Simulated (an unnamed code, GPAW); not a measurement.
## TiAg2P2 (model structure): what the settings do to the optical spectrum

Aim: to see which settings the spectrum of TiAg2P2 (model structure) depends on. The cell was made here by substitution or stacking, whether or not such a phase is known. It was built so: All Cu replaced by Ag and Zr replaced by Ti in the P-3m1 structure of ZrCu2P2. The cell is first relaxed with the unnamed code.

Calculated with GPAW 26.7.0; DFT, LDA, plane-wave PAW (GPAW data sets), scalar-relativistic, RPA, optical limit.

### Step 1. The structure

It takes space group P-3m1 (No. 164, trigonal). Conventional cell: a = 3.855 Å, b = 3.855 Å, c = 6.246 Å, α = 90.00°, β = 90.00°, γ = 120.00°. Nearest to Ag lie 4 P at 2.33 to 2.42 Å. Ti has 6 P at 2.73 Å nearest. Nearest to P lie 4 Ag at 2.33 to 2.42 Å and 3 Ti at 2.73 Å. All Cu replaced by Ag and Zr replaced by Ti in the P-3m1 structure of ZrCu2P2. Farther neighbours are not listed.

### Step 2. Relaxation

The structure was built or cut out here, so it is relaxed before any spectrum is computed.

This step: DFT, LDA, plane-wave PAW, default files, scalar-relativistic, relaxation (unnamed code).

Contents of input.yaml:

```yaml
crystal:
  lattice:
    - [3.85472181, 0.0, 0.0]
    - [-1.92736091, 3.33828702, 0.0]
    - [0.0, 0.0, 6.24587046]
  atoms:
    - { symbol: Ag, position: [0.33333333, 0.66666667, 0.63888812] }
    - { symbol: Ag, position: [0.66666667, 0.33333333, 0.36111188] }
    - { symbol: Ti, position: [0.0, 0.0, 0.0] }
    - { symbol: P, position: [0.33333333, 0.66666667, 0.25217355] }
    - { symbol: P, position: [0.66666667, 0.33333333, 0.74782645] }
kpoints:
  mp_grid: { grid: [7, 7, 4] }
scf:
  occupations: { method: fermi_dirac, width: 0.05 }
hamiltonian:
  xc: lda
output:
  forces: true
  stress: true
relax:
  f_tol: 0.02
  max_steps: 50
  cell: {}
```

Started as:

```console
$ dft run input.yaml --threads 1 --pin off --max-ram 4096MiB --backend cpu --events-out ev --progress --plain --runs-dir out
```

Numbers of over 12 decimals in the logs are rounded to 6 here.

The log of the run:

```text
Engine: dft, aarch64-unknown-linux-gnu
Pseudopotentials: kind: paw
Pseudopotential: Ag, paw, valence charge 19, recommended cutoff 420 eV (normal), Ag.paw
Pseudopotential: Ti, paw, valence charge 12, recommended cutoff 420 eV (normal), Ti.paw
Pseudopotential: P, paw, valence charge 5, recommended cutoff 420 eV (normal), P.paw
Functional definition: SPW92
  exchange = slater_x
[...]
cell:  # Å, volume = 81.0208 Å³
    - [3.798830, 2.8448948211977766e-9, 5.016182854008773e-18]
    - [-1.899415, 3.289884, -5.016182854008782e-18]
    - [8.127805281422561e-18, -4.6925905590344536e-18, 6.482850]
  atoms:
    - { symbol: Ag, position: [0.333333, 0.666667, 0.631697] }
    - { symbol: Ag, position: [0.666667, 0.333333, 0.368303] }
    - { symbol: Ti, position: [0, 0, 0] }
    - { symbol: P, position: [0.333333, 0.666667, 0.199901] }
    - { symbol: P, position: [0.666667, 0.333333, 0.800099] }
[key lines of the parts left out:]
SCF converged after 6 iterations
Free energy (F): -18819.974280 eV
Fermi energy:    14.191926 eV
P = ⅓ Tr σ = 0.0085 GPa (0.085 kbar)
```

It took 33 s on 1 thread of Arm Neoverse V1, shared host; peak memory 0.38 GiB.

Relaxation path:

```
step  energy less that of the first step (eV)  largest force component (eV/Å)  pressure (GPa)  volume (Å³)
   1                                   0.0000                          3.1999            6.43        80.37
   2                                  -0.7286                          0.8978            4.67        78.57
   3                                  -0.8848                          0.3161            1.95        79.76
   4                                  -0.9433                          0.2280            0.09        80.89
   5                                  -0.9535                          0.0437           -0.72        81.44
   6                                  -0.9554                          0.0140            0.21        80.89
   7                                  -0.9555                          0.0013            0.00        81.02
  8*                                  -0.9559                          0.0013            0.01        81.02
```

Relaxation steps marked * repeat the geometry before them on a plane-wave basis chosen anew for their cell, so energy and pressure can jump there.

Forces are held to the 12 operations that the run works with; a distortion that breaks them can't arise in this run.

```
conventional cell, symmetrised  before  after  change
                         a (Å)   3.855  3.799  -1.4 %
                         b (Å)   3.855  3.799  -1.4 %
                         c (Å)   6.246  6.483  +3.8 %
              volume (Å³/atom)   16.07  16.20  +0.8 %
```

The atoms that moved most (Å, as changes of fractional coordinates times the final cell):

```
atom     dx     dy      dz  length
  P5  0.000  0.000   0.339   0.339
  P4  0.000  0.000  -0.339   0.339
 Ag2  0.000  0.000   0.047   0.047
 Ag1  0.000  0.000  -0.047   0.047
```

The relaxed structure:

```xyz
5
Lattice="3.7988 0.0000 0.0000 -1.8994 3.2899 0.0000 0.0000 0.0000 6.4828" Properties=species:S:1:pos:R:3 pbc="T T T"
Ag    0.0000    2.1933    4.0952
Ag    1.8994    1.0966    2.3877
Ti    0.0000    0.0000    0.0000
P     0.0000    2.1933    1.2959
P     1.8994    1.0966    5.1869
```

The relaxation ends with a largest force component of 0.0013 eV/Å and a pressure of 0.01 GPa.

### Step 3. Ground state

The self-consistent density comes first; it also tells whether there is a gap, which decides the occupations and the need for a Drude term.

This step: DFT, LDA, plane-wave PAW (GPAW data sets), scalar-relativistic, ground state (GPAW 26.7.0).

Contents of gs.py:

```python
from ase import Atoms
from ase.dft.bandgap import bandgap
from gpaw import GPAW, PW, FermiDirac

atoms = Atoms(['Ag', 'Ag', 'Ti', 'P', 'P'],
              cell=[[3.79883028, 0.00000000, 0.00000000],
                    [-1.89941514, 3.28988353, 0.00000000],
                    [0.00000000, 0.00000000, 6.48284997]],
              scaled_positions=[[0.33333333, 0.66666667, 0.63169697],
                                [0.66666667, 0.33333333, 0.36830303],
                                [1.00000000, 1.00000000, 0.00000000],
                                [0.33333333, 0.66666667, 0.19990100],
                                [0.66666667, 0.33333333, 0.80009900]],
              pbc=[True, True, True])
atoms.calc = GPAW(mode=PW(500), xc='LDA', kpts={'size': (7, 7, 4), 'gamma': True},
                  occupations=FermiDirac(0.05), maxiter=150, txt='gs.txt')
print('energy (eV)', atoms.get_potential_energy())
print('Fermi level (eV)', atoms.calc.get_fermi_level())
print('valence electrons', atoms.calc.get_number_of_electrons())
print('gap (eV)', bandgap(atoms.calc, output=None)[0])
print('direct gap (eV)', bandgap(atoms.calc, direct=True, output=None)[0])
atoms.calc.write('gs.gpw')
```

Started as:

```console
$ OMP_NUM_THREADS=1 python gs.py
```

The log of the run:

```text
__  _  _
 | _ |_)|_||  |
 |__||  | ||/\| - 26.7.0

Versions:
  Python: 3.12.14
  ASE:    3.29.0
  Numpy:  2.5.5
  Scipy:  1.18.1
  Libxc:  7.0.0

Input parameters:
  mode=PW(ecut=500.0),
  kpts=MonkhorstPack(size=(7, 7, 4), gamma=True),
  maxiter=150,
  occupations=Occupations(name='fermi-dirac', width=0.05, fixmagmom=False),
  xc=XC(name='LDA')

Diagonalizing LCAO Hamiltonian
Converting LCAO to pw mode

            P
[...]
| band index |      eig [eV] | occ [0-2] |
|          0 |       -48.322 |     2.000 |
|        ... |               |           |
|         21 |         4.363 |     2.000 |
|         22 |         4.528 |     2.000 |
[...]
|         36 |        14.992 |     0.000 |
|         37 |        15.288 |     0.000 |

No gap
No difference between direct/indirect transitions

--- standard output ---
energy (eV) -28.738707
Fermi level (eV) 8.871046
valence electrons 56.0
gap (eV) 0.0
direct gap (eV) 0.0
[key lines of the parts left out:]
Converged in 10 steps
Free energy:     -28.745346
dipole moment: (18.194681, -10.504699, -20.699940)  # |e|*Ang
```

Numbers from this step:

| Property | Result |
| --- | --- |
| energy | -28.74 eV |
| Fermi energy | 8.871 eV |
| electrons | 56 |

There are states at the Fermi level within the smearing, so the occupations stay smeared and the carriers get a Drude term.

### Step 4. Bands for the response

At the fixed density, many empty bands are solved on the mesh of the response, since the spectrum sums over them.

This step: DFT, LDA, plane-wave PAW (GPAW data sets), scalar-relativistic, bands at fixed density (GPAW 26.7.0).

Contents of nscf.py:

```python
from ase.dft.bandgap import bandgap
from gpaw import GPAW, FermiDirac

calc = GPAW('gs.gpw').fixed_density(kpts={'size': (10, 10, 6), 'gamma': True}, nbands=62, convergence={'bands': 56},
                                    occupations=FermiDirac(0.05), txt='nscf.txt')
print('gap (eV)', bandgap(calc, output=None)[0])
print('direct gap (eV)', bandgap(calc, direct=True, output=None)[0])
print('top band over the Fermi level (eV)', min(calc.get_eigenvalues(kpt=k)[55] for k in range(len(calc.get_ibz_k_points()))) - calc.get_fermi_level())
calc.write('full.gpw', mode='all')
```

Started as:

```console
$ OMP_NUM_THREADS=1 python nscf.py
```

The log of the run:

```text
Diagonalizing LCAO Hamiltonian
Converting LCAO to pw mode
convergence criteria:
- Maximum integral of absolute [eigenst]ate change: 4e-08 eV^2 / valence electron
maximum number of iterations: 150

SCF iterations
|iter     |      energy | eigst |  dens |
|iter:   1||             | +2.39 |       |
|iter:   2||             | +1.34 |       |
|iter:   3||             | -0.09 |       |
[...]
|iter:   9||             | -5.96 |       |
|iter:  10||             | -6.81 |       |
|iter:  11||             | -7.55c|       |
SCF steps: 11
  __  _  _
 | _ |_)|_||  |
 |__||  | ||/\| - 26.7.0

Versions:
  Python: 3.12.14
  ASE:    3.29.0
  Numpy:  2.5.5
  Scipy:  1.18.1
  Libxc:  7.0.0

Input parameters:
  mode=PW(ecut=500.0),
  convergence={'bands': 56},
  gpts=array([20, 20, 35]),
  kpts=MonkhorstPack(size=(10, 10, 6), gamma=True),
  maxiter=150,
  nbands=62,
  occupations=Occupations(name='fermi-dirac', width=0.05, fixmagmom=False),
  parallel={},
  xc=XC(name='LDA')

--- standard output ---
gap (eV) 0.0
direct gap (eV) 0.0
top band over the Fermi level (eV) 19.059353
```

### Step 5. Dielectric function, RPA

Local fields let the induced charge screen the field inside the cell, which as a rule lowers ε, most along directions where the density is uneven.

This step: DFT, LDA, plane-wave PAW (GPAW data sets), scalar-relativistic, RPA, optical limit (GPAW 26.7.0).

Contents of df.py:

```python
from gpaw.response.df import DielectricFunction

df = DielectricFunction('full.gpw', frequencies={'type': 'nonlinear', 'domega0': 0.03, 'omega2': 8},
                        ecut=50,
                        eta=0.2,
                        nbands=56,
                        rate=0.03,
                        txt='df.txt')
for direction in ['x', 'z']:
    df.get_dielectric_function(xc='RPA', direction=direction, filename=f'df_{direction}.csv')
```

Started as:

```console
$ OMP_NUM_THREADS=1 python df.py
```

The log of the run:

```text
Using integrator: PointIntegrator
NonLinearFrequencyDescriptor(from 0.000 to 79.533 eV, 519 points)
Nonperiodic BCs:  [False False False]
Using integrator: PointIntegrator
NonLinearFrequencyDescriptor(from 0.000 to 79.533 eV, 519 points)
Nonperiodic BCs:  [False False False]
Using integrator: PointIntegrator

Calculating chi0 body with:
    Ground state adapter containing:
    Number of spins: 1
    Number of kpoints: 600
    Number of irreducible kpoints: 172
    Number of completely occupied states: 25
    Number of partially occupied states: 31

[...]
Integral kind: spectral function wings

Calculating drude chi0 with:
    Number of frequency points:519
    Plasma frequency decay rate: 0.03 eV

    Ground state adapter containing:
    Number of spins: 1
    Number of kpoints: 600
    Number of irreducible kpoints: 172
    Number of completely occupied states: 25
    Number of partially occupied states: 31

Symmetries of q_c:
    Direct symmetries (Uq -> q): 4
    Indirect symmetries (TUq -> q): 0
In total 4 allowed symmetries.

172 groups of equivalent kpoints. 71.333333% reduction.

Integral kind: intraband
Plasma frequency:
[[1.23-0.j 0.  +0.j 0.  +0.j]
 [0.  +0.j 1.23+0.j 0.01+0.j]
 [0.  +0.j 0.01+0.j 1.71+0.j]]
```

The Im ε has structure finer than the step of the table below, so its rows give means over 0.5 eV, whole bins alone (the curve runs from 0.305 to 19.0 eV). Peaks (eV: height): E ∥ x 0.85: 35.0; E ∥ z 0.49: 34.2, 3.38: 17.7.

Sum at mesh points, not converged in k. Im ε against photon energy; means over each step:

```
photon energy (eV)  E ∥ x  E ∥ z
               1.0   31.4   19.9
               1.5   25.2   15.3
               2.0   22.6   13.3
               2.5   19.4   11.9
               3.0   15.5   15.2
               3.5   9.77   17.2
               4.0   7.24   13.4
               4.5   6.36   10.3
               5.0   6.22   8.49
               5.5   6.15   7.61
               6.0   5.80   5.68
               6.5   6.10   4.78
               7.0   6.06   4.32
               7.5   5.77   4.11
               8.0   5.20   3.78
               8.5   4.26   3.30
               9.0   3.26   2.82
               9.5   2.78   2.60
              10.0   2.47   2.31
              10.5   2.18   2.17
              11.0   1.96   1.93
              11.5   1.73   1.80
              12.0   1.61   1.79
              12.5   1.51   1.73
              13.0   1.39   1.56
              13.5   1.31   1.40
              14.0   1.17   1.19
              14.5   1.04   1.03
              15.0  0.948  0.971
              15.5  0.901  0.972
              16.0  0.798  0.856
              16.5  0.741  0.796
              17.0  0.705  0.752
              17.5  0.615  0.680
              18.0  0.572  0.640
              18.5  0.545  0.594
```

### Step 6. Fewer bands

Against step 5, at the same geometry, the band count changes.

How many empty bands does the window need?

df.py, as its differences from that of step 5:

```diff
@@ -5,6 +5,6 @@
                         eta=0.2,
-                        nbands=56,
+                        nbands=37,
                         rate=0.03,
                         txt='df.txt')
-for direction in ['x', 'z']:
+for direction in ['x']:
     df.get_dielectric_function(xc='RPA', direction=direction, filename=f'df_{direction}.csv')
```

Started as:

```console
$ OMP_NUM_THREADS=1 python df.py
```

The log of the run:

```text
Using integrator: PointIntegrator
NonLinearFrequencyDescriptor(from 0.000 to 65.392 eV, 498 points)
Nonperiodic BCs:  [False False False]
Using integrator: PointIntegrator
NonLinearFrequencyDescriptor(from 0.000 to 65.392 eV, 498 points)
Nonperiodic BCs:  [False False False]
Using integrator: PointIntegrator

Calculating chi0 body with:
    Ground state adapter containing:
    Number of spins: 1
    Number of kpoints: 600
    Number of irreducible kpoints: 172
    Number of completely occupied states: 25
    Number of partially occupied states: 31

[...]
Integral kind: spectral function wings

Calculating drude chi0 with:
    Number of frequency points:498
    Plasma frequency decay rate: 0.03 eV

    Ground state adapter containing:
    Number of spins: 1
    Number of kpoints: 600
    Number of irreducible kpoints: 172
    Number of completely occupied states: 25
    Number of partially occupied states: 31

Symmetries of q_c:
    Direct symmetries (Uq -> q): 4
    Indirect symmetries (TUq -> q): 0
In total 4 allowed symmetries.

172 groups of equivalent kpoints. 71.333333% reduction.

Integral kind: intraband
Plasma frequency:
[[1.23-0.j 0.  +0.j 0.  +0.j]
 [0.  +0.j 1.23+0.j 0.01+0.j]
 [0.  +0.j 0.01+0.j 1.71+0.j]]
```

The runs together. The Im ε by photon energy; read off at these points:

```
photon energy (eV)  base run  fewer bands
              0.50      24.3         24.2
              0.85      35.0         34.9
              1.00      31.8         31.7
              1.50      24.6         24.6
              2.00      22.6         22.5
              2.50      19.1         19.0
              3.00      15.7         15.7
              3.50      9.55         9.54
              4.00      7.25         7.22
              4.50      6.33         6.30
              5.00      6.15         6.11
              5.50      6.19         6.16
              6.00      5.75         5.71
              6.50      6.14         6.07
              7.00      5.98         5.82
              7.50      5.70         5.41
              8.00      5.20            -
              8.50      4.31            -
              9.00      3.26            -
              9.50      2.79            -
             10.00      2.48            -
             10.50      2.17            -
             11.00      1.97            -
             11.50      1.73            -
             12.00      1.60            -
             12.50      1.51            -
             13.00      1.37            -
             13.50      1.32            -
             14.00      1.16            -
             14.50      1.03            -
             15.00     0.941            -
             15.50     0.907            -
             16.00     0.794            -
             16.50     0.740            -
             17.00     0.715            -
             17.50     0.610            -
             18.00     0.566            -
             18.50     0.544            -
```

The Im ε (base run) has its highest peak at 0.845 eV.

### Step 7. Broadening, 0.02 eV

Only the lines' width or shape changes, not the transitions.

df.py, as its differences from that of step 6:

```diff
@@ -4,4 +4,4 @@
                         ecut=50,
-                        eta=0.2,
-                        nbands=37,
+                        eta=0.02,
+                        nbands=56,
                         rate=0.03,
```

Started as:

```console
$ OMP_NUM_THREADS=1 python df.py
```

The log of the run:

```text
Using integrator: PointIntegrator
NonLinearFrequencyDescriptor(from 0.000 to 79.533 eV, 519 points)
Nonperiodic BCs:  [False False False]
Using integrator: PointIntegrator
NonLinearFrequencyDescriptor(from 0.000 to 79.533 eV, 519 points)
Nonperiodic BCs:  [False False False]
Using integrator: PointIntegrator

Calculating chi0 body with:
    Ground state adapter containing:
    Number of spins: 1
    Number of kpoints: 600
    Number of irreducible kpoints: 172
    Number of completely occupied states: 25
    Number of partially occupied states: 31

[...]
Integral kind: spectral function wings

Calculating drude chi0 with:
    Number of frequency points:519
    Plasma frequency decay rate: 0.03 eV

    Ground state adapter containing:
    Number of spins: 1
    Number of kpoints: 600
    Number of irreducible kpoints: 172
    Number of completely occupied states: 25
    Number of partially occupied states: 31

Symmetries of q_c:
    Direct symmetries (Uq -> q): 4
    Indirect symmetries (TUq -> q): 0
In total 4 allowed symmetries.

172 groups of equivalent kpoints. 71.333333% reduction.

Integral kind: intraband
Plasma frequency:
[[1.23-0.j 0.  +0.j 0.  +0.j]
 [0.  +0.j 1.23+0.j 0.01+0.j]
 [0.  +0.j 0.01+0.j 1.71+0.j]]
```

The Im ε has structure finer than the step of the table below, so its rows give means over 0.5 eV, whole bins alone (the curve runs from 0.305 to 19.0 eV). Peaks (eV: height): base run 0.85: 35.0; broadening, 0.02 eV 0.40: 49.4, 0.65: 62.0, 0.88: 65.6, 1.28: 39.1, 1.73: 32.9, 2.39: 30.6, 2.78: 27.2.

The runs together. Table of Im ε by photon energy; means over each step:

```
photon energy (eV)  base run  broadening, 0.02 eV
               1.0      31.4                 38.7
               1.5      25.2                 27.8
               2.0      22.6                 24.3
               2.5      19.4                 21.2
               3.0      15.5                 16.9
               3.5      9.77                 9.14
               4.0      7.24                 6.66
               4.5      6.36                 5.75
               5.0      6.22                 6.09
               5.5      6.15                 6.26
               6.0      5.80                 5.68
               6.5      6.10                 6.47
               7.0      6.06                 6.25
               7.5      5.77                 5.97
               8.0      5.20                 5.40
               8.5      4.26                 4.41
               9.0      3.26                 3.12
               9.5      2.78                 2.68
              10.0      2.47                 2.41
              10.5      2.18                 2.11
              11.0      1.96                 1.90
              11.5      1.73                 1.66
              12.0      1.61                 1.57
              12.5      1.51                 1.49
              13.0      1.39                 1.35
              13.5      1.31                 1.31
              14.0      1.17                 1.15
              14.5      1.04                0.995
              15.0     0.948                0.898
              15.5     0.901                0.915
              16.0     0.798                0.755
              16.5     0.741                0.711
              17.0     0.705                0.712
              17.5     0.615                0.581
              18.0     0.572                0.545
              18.5     0.545                0.533
```

(Continued in part 2 of 2.)

[Machine, clock and banner lines and Python warnings are left out of the logs.]

[Logs are printed without paths, hosts, clocks, repeated set-up lines and the standing remarks that a program may print on its own settings, such as how far it seeks lower states.]

[Hosts, paths, dates, database ids (printed as entryN), source tags and the programs' standing remarks are cut or masked in the printed files.]
